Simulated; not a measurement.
# Bands by layer and vacuum level of the (100) face of bcc K (6-atom slab), part 3 of 3

Wanted: the bands by layer, the work function or ionisation potential, and valence spectra of the (100) face of bcc K (6-atom slab).

DFT, PBEsol, plane-wave PAW, default files, scalar-relativistic.

So far, work function, upper face (eV): step 2 (relaxing the atoms) 2.24; step 3 (layer-resolved bands, DOS and potential) 2.27.

## (4) Other settings

This step: DFT, PBEsol, plane-wave PAW, default files, scalar-relativistic; changed: scf.occupations.method = "tetrahedron".

Some settings are changed to see whether the read-outs move.

input.yaml

```yaml
crystal:
  lattice:
    - [5.225, 0.0, 0.0]
    - [0.0, 5.225, 0.0]
    - [0.0, 0.0, 26.0625]
  atoms:
    - { symbol: K, position: [1.0, 1.0, 0.75059952] }
    - { symbol: K, position: [0.5, 0.5, 0.650359712] }
    - { symbol: K, position: [1.0, 1.0, 0.550119904] }
    - { symbol: K, position: [0.5, 0.5, 0.449880096] }
    - { symbol: K, position: [1.0, 1.0, 0.349640288] }
    - { symbol: K, position: [0.5, 0.5, 0.24940048] }
kpoints:
  mp_grid: { grid: [8, 8, 1] }
scf:
  occupations: { method: tetrahedron }
  n_extra_bands: 23
hamiltonian:
  xc: pbesol
  pseudopotentials: { kind: paw }
output:
  forces: true
  write_potential: true
  volumetric_format: []
  dos:
    projected: true
    de: 0.05
    e_range: [-30, 12]
    method: { smearing: { sigma: 0.15, scheme: gaussian } }
```

On the command line:

```sh
$ dft run input.yaml --threads 4 --pin off --max-ram 10240MiB --backend cpu --events-out ev --progress --plain --runs-dir out
```

Numbers of over 12 decimals in the logs are rounded to 6 here.

The program printed:

```text
Warning: output.forces, output.stress, relax.cell or npt_langevin: where a Kohn–Sham band that disperses or a degenerate level is filled in part under the method tetrahedron, the forces or the stress that this run publishes need not agree with its energy (scf.occupations.method in the input reference, under Limitations); prefer a smearing scheme for the forces or the stress
[...]
Crystal: 6 atoms, lattice volume = 711.523 Å³
Basis set: ecut = 420 eV, 13983 PW (Γ), exchange–correlation on 72×72×360 points (8 copies of the dense FFT grid, shifted against one another)
Bands: 50, of which v1, the nominal top of the filled ones, is band 27 counted from 1 (26 counted from 0)
Symmetry: 16 space group operations
[...]
k-points: 15 of 64
[...]
SCF iter   1: F=—  HF=-9095.731682 eV  |F-HF|=—  |Δ(HF+E_count)|=         —  Δρ=9.38e-4  dr2=5.56e-3  ethr=1.77e-3  ⟨swp⟩=8.8  Hψ=4288  notcnv=0  defer=132
[...]
SCF iter  10: F=-9095.734477 eV  HF=-9095.734477 eV  |F-HF|=5.46e-11  |Δ(HF+E_count)|=   1.08e-7  Δρ=1.24e-7  dr2=1.20e-10  ethr=4.90e-12  ⟨swp⟩=4.9  Hψ=3175  notcnv=0
SCF 1 converged in 10 iterations: F = -9095.734477 eV  dr2 = 1.20e-10
[...]
SCF converged after 10 iterations
Stability not checked: this state was not tested for a lower state beside it, because cold or Methfessel-Paxton smearing, or corrected tetrahedra, fill the levels in a way that the test cannot read (fill_not_monotonic; see scf.lower_state_search)
an eigenvalue changed by more than its tolerance at an iteration that met the thresholds in force, so the SCF went on 2 times: the last check found none over its tolerance
Free energy (F): -9095.734477 eV
[...]
Internal energy: -9095.733925 eV  (E = F + TS)
E sigma→0 (E₀):  -9095.734477 eV
Entropy (-TS):   -0.000552 eV (-0.092 meV/atom)
Fermi energy:    0.262230 eV
[...]
--- Forces (eV/Å), atoms counted from 1 ---
  atom   1  K      0.00000000     0.00000000     0.01193212
  atom   2  K      0.00000000     0.00000000    -0.01247128
  atom   3  K      0.00000000    -0.00000000     0.00614880
  atom   4  K      0.00000000    -0.00000000    -0.00614880
  atom   5  K      0.00000000     0.00000000     0.01247128
  atom   6  K      0.00000000     0.00000000    -0.01193212
  max |Σ_I F_I| component: 2.87e-27 eV/Å
--- Band table (eV; the first three rows and the last of 15) ---
  k-point 0: bands = [... 23 lower, -15.2319, -1.8229, -1.4594, -0.8849, -0.1699, 0.5500, 1.2651, 1.7893, ... 19 higher]
  k-point 1: bands = [... 23 lower, -15.2334, -1.7242, -1.3634, -0.7932, -0.0834, 0.6302, 1.3327, 1.8050, ... 19 higher]
  k-point 2: bands = [... 23 lower, -15.2320, -1.4330, -1.0804, -0.5231, 0.1703, 0.8658, 1.1536, 1.4468, ... 19 higher]
  k-point 14: bands = [... 23 lower, -15.2340, 0.8247, 0.8247, 1.0210, 1.0210, 1.1917, 1.1917, 1.2259, ... 19 higher]
```

Run time: 12 s. Hardware: 4 threads of Intel Xeon Platinum 8488C (Sapphire Rapids), shared host; peak memory 1.3 GiB; 46 s of CPU time.

This step gave:

```yaml
free_energy: -9095.7345 eV
smearing_term_ts: 5.52e-4 eV
fermi_energy: 0.2622 eV
share_of_occupied_states_in_no_projected_shell: 0.0049 of the occupied states in the window
dos_at_the_fermi_level: 4.520 states/eV/cell
work_function_upper_face: 2.261 eV
work_function_lower_face: 2.261 eV
```

Simulated valence spectra by photon energy, shown to 13 eV, since a deeper line would dwarf them at some energies; the 100 % can be that line's tail at the edge; this run's widths, added to any smearing of the DOS itself: Gaussian 0.1 eV, Lorentzian 0.1 eV plus 0.03 an eV of depth. Intensity against binding energy, zero at the Fermi level; values in % of the maximum within 13 eV:

```csv
binding energy (eV),21.2 eV,40.8 eV,1486.7 eV,2984.3 eV,5414.7 eV
-1.0,1.00,2.74,3.49,2.45,1.89
-0.5,2.58,4.37,5.18,4.10,3.51
0.0,50.6,52.3,50.8,49.7,49.2
0.5,80.0,76.5,84.5,85.3,85.7
1.0,63.1,60.2,67.9,68.3,68.6
1.5,36.9,32.4,44.0,44.4,44.5
2.0,12.7,11.2,19.6,19.3,19.2
2.5,1.62,4.12,5.84,4.26,3.40
3.0,0.694,3.66,5.07,3.28,2.31
3.5,0.413,3.69,5.12,3.15,2.09
4.0,0.279,3.86,5.38,3.23,2.08
4.5,0.203,4.13,5.76,3.42,2.15
5.0,0.154,4.46,6.24,3.67,2.28
5.5,0.121,4.86,6.82,3.98,2.46
6.0,0.0983,5.34,7.50,4.37,2.68
6.5,0.0812,5.90,8.31,4.83,2.95
7.0,0.0683,6.57,9.28,5.38,3.27
7.5,0.0582,7.36,10.4,6.04,3.67
8.0,0.0502,8.32,11.8,6.83,4.14
8.5,0.0438,9.48,13.5,7.81,4.73
9.0,0.0385,10.9,15.6,9.02,5.45
9.5,0.0342,12.7,18.2,10.5,6.37
10.0,0.0305,15.0,21.6,12.5,7.54
10.5,0.0274,17.9,25.9,15.0,9.06
11.0,0.0248,21.8,31.8,18.4,11.1
11.5,-,27.1,39.9,23.1,14.0
12.0,-,34.7,51.5,29.8,18.0
12.5,-,45.9,69.1,40.1,24.3
```

Maxima picked by a test of local sharpness, so broad peaks and shoulders can be missing; peaks within 0.45 eV of a curve's cut are left out. Valence peaks, by row:

```csv
photon energy (eV),binding energy (eV),height (% of the maximum within 13 eV),main shell,its share (%)
21.2,0.8,73.61,K 4s,98.93
21.2,0.25,100,K 4s,97.57
40.8,15.85,5140,K 3p,99.99
40.8,0.75,71.67,K 4s,96.09
40.8,0.25,100,K 4s,96.25
1487,15.65,6190,K 3p,99.98
1487,0.8,76.91,K 4s,95.3
1487,0.3,100,K 4s,95.67
2984,15.6,3607,K 3p,99.96
2984,0.8,77.18,K 4s,97.3
2984,0.3,100,K 4s,97.5
5415,15.6,2191,K 3p,99.94
5415,0.8,77.32,K 4s,98.38
5415,0.3,100,K 4s,98.5
```

Spectra as before, but with a recipe of its own (widths, and in some runs the light), which changes peak heights and what is resolved: Gaussian 0.1 eV, Lorentzian 0.1 eV plus 0.03 times the binding energy, unpolarised light, analyser at 54.7°, emission 75° from the normal, Fermi edge at 77 K; some photon energies differ too.

The two runs compared:

```csv
quantity,this run,base run,difference
"work function, upper face (eV)",2.2615,2.2651,-0.00360
"work function, lower face (eV)",2.2615,2.2651,-0.00360
DOS at the Fermi level (states/eV/cell),4.5197,4.6327,-0.113
```

The work function move by 0.00 eV at most against the base run, so this change doesn't matter for them.

## (5) Summary of results

```
work function          : 2.27 eV
states held at the top : 2.66 eV at M (38 % on each face); 2.76 eV at M (36 % on each face)
```

What this shows: The Fermi level of the (100) face of bcc K (6-atom slab) lies 2.27 eV below the vacuum. 2 levels of weight over 0.3 between −3.0 and 3.0 eV at the labelled points keep to the outer layers (over 36 % in the top region, under 6 % in the middle), as surface states do (in so thin a slab a quantum-well level with a node in the middle can look the same); of these the nearest to the zero is at 2.66 eV (M), an empty state that only inverse or two-photon photoemission would see. At 21.2 eV the valence spectrum has its highest listed peak within 10.8 eV at 0.3 eV (K 4s). At 1486.7 eV the valence spectrum has its highest listed peak within 13 eV at 0.3 eV (K 4s), and the deeper K 3p line at 15.7 eV is higher still (without the spin–orbit splitting that a measurement shows). The shell named is the one with most of the intensity, cross sections included, not always the one with most states there. Small or evenly spaced maxima in the DOS and spectra can be ripples of the k-mesh or the slab's few quantum-well levels. The slab's own atoms span 13.1 Å, so bulk bands appear as a few quantum-well levels, and states of the two faces can mix.

[Logs are printed without paths, hosts, clocks, repeated set-up lines and the standing remarks that a program may print on its own settings, such as how far it seeks lower states.]

[Hosts, paths, dates, database ids (printed as entryN), source tags and the programs' standing remarks are cut or masked in the printed files.]

[Maps of the electrostatic potential energy from the program leave out the sawtooth potential of an applied field or a dipole correction, so their vacuum need not be flat; work functions include it.]
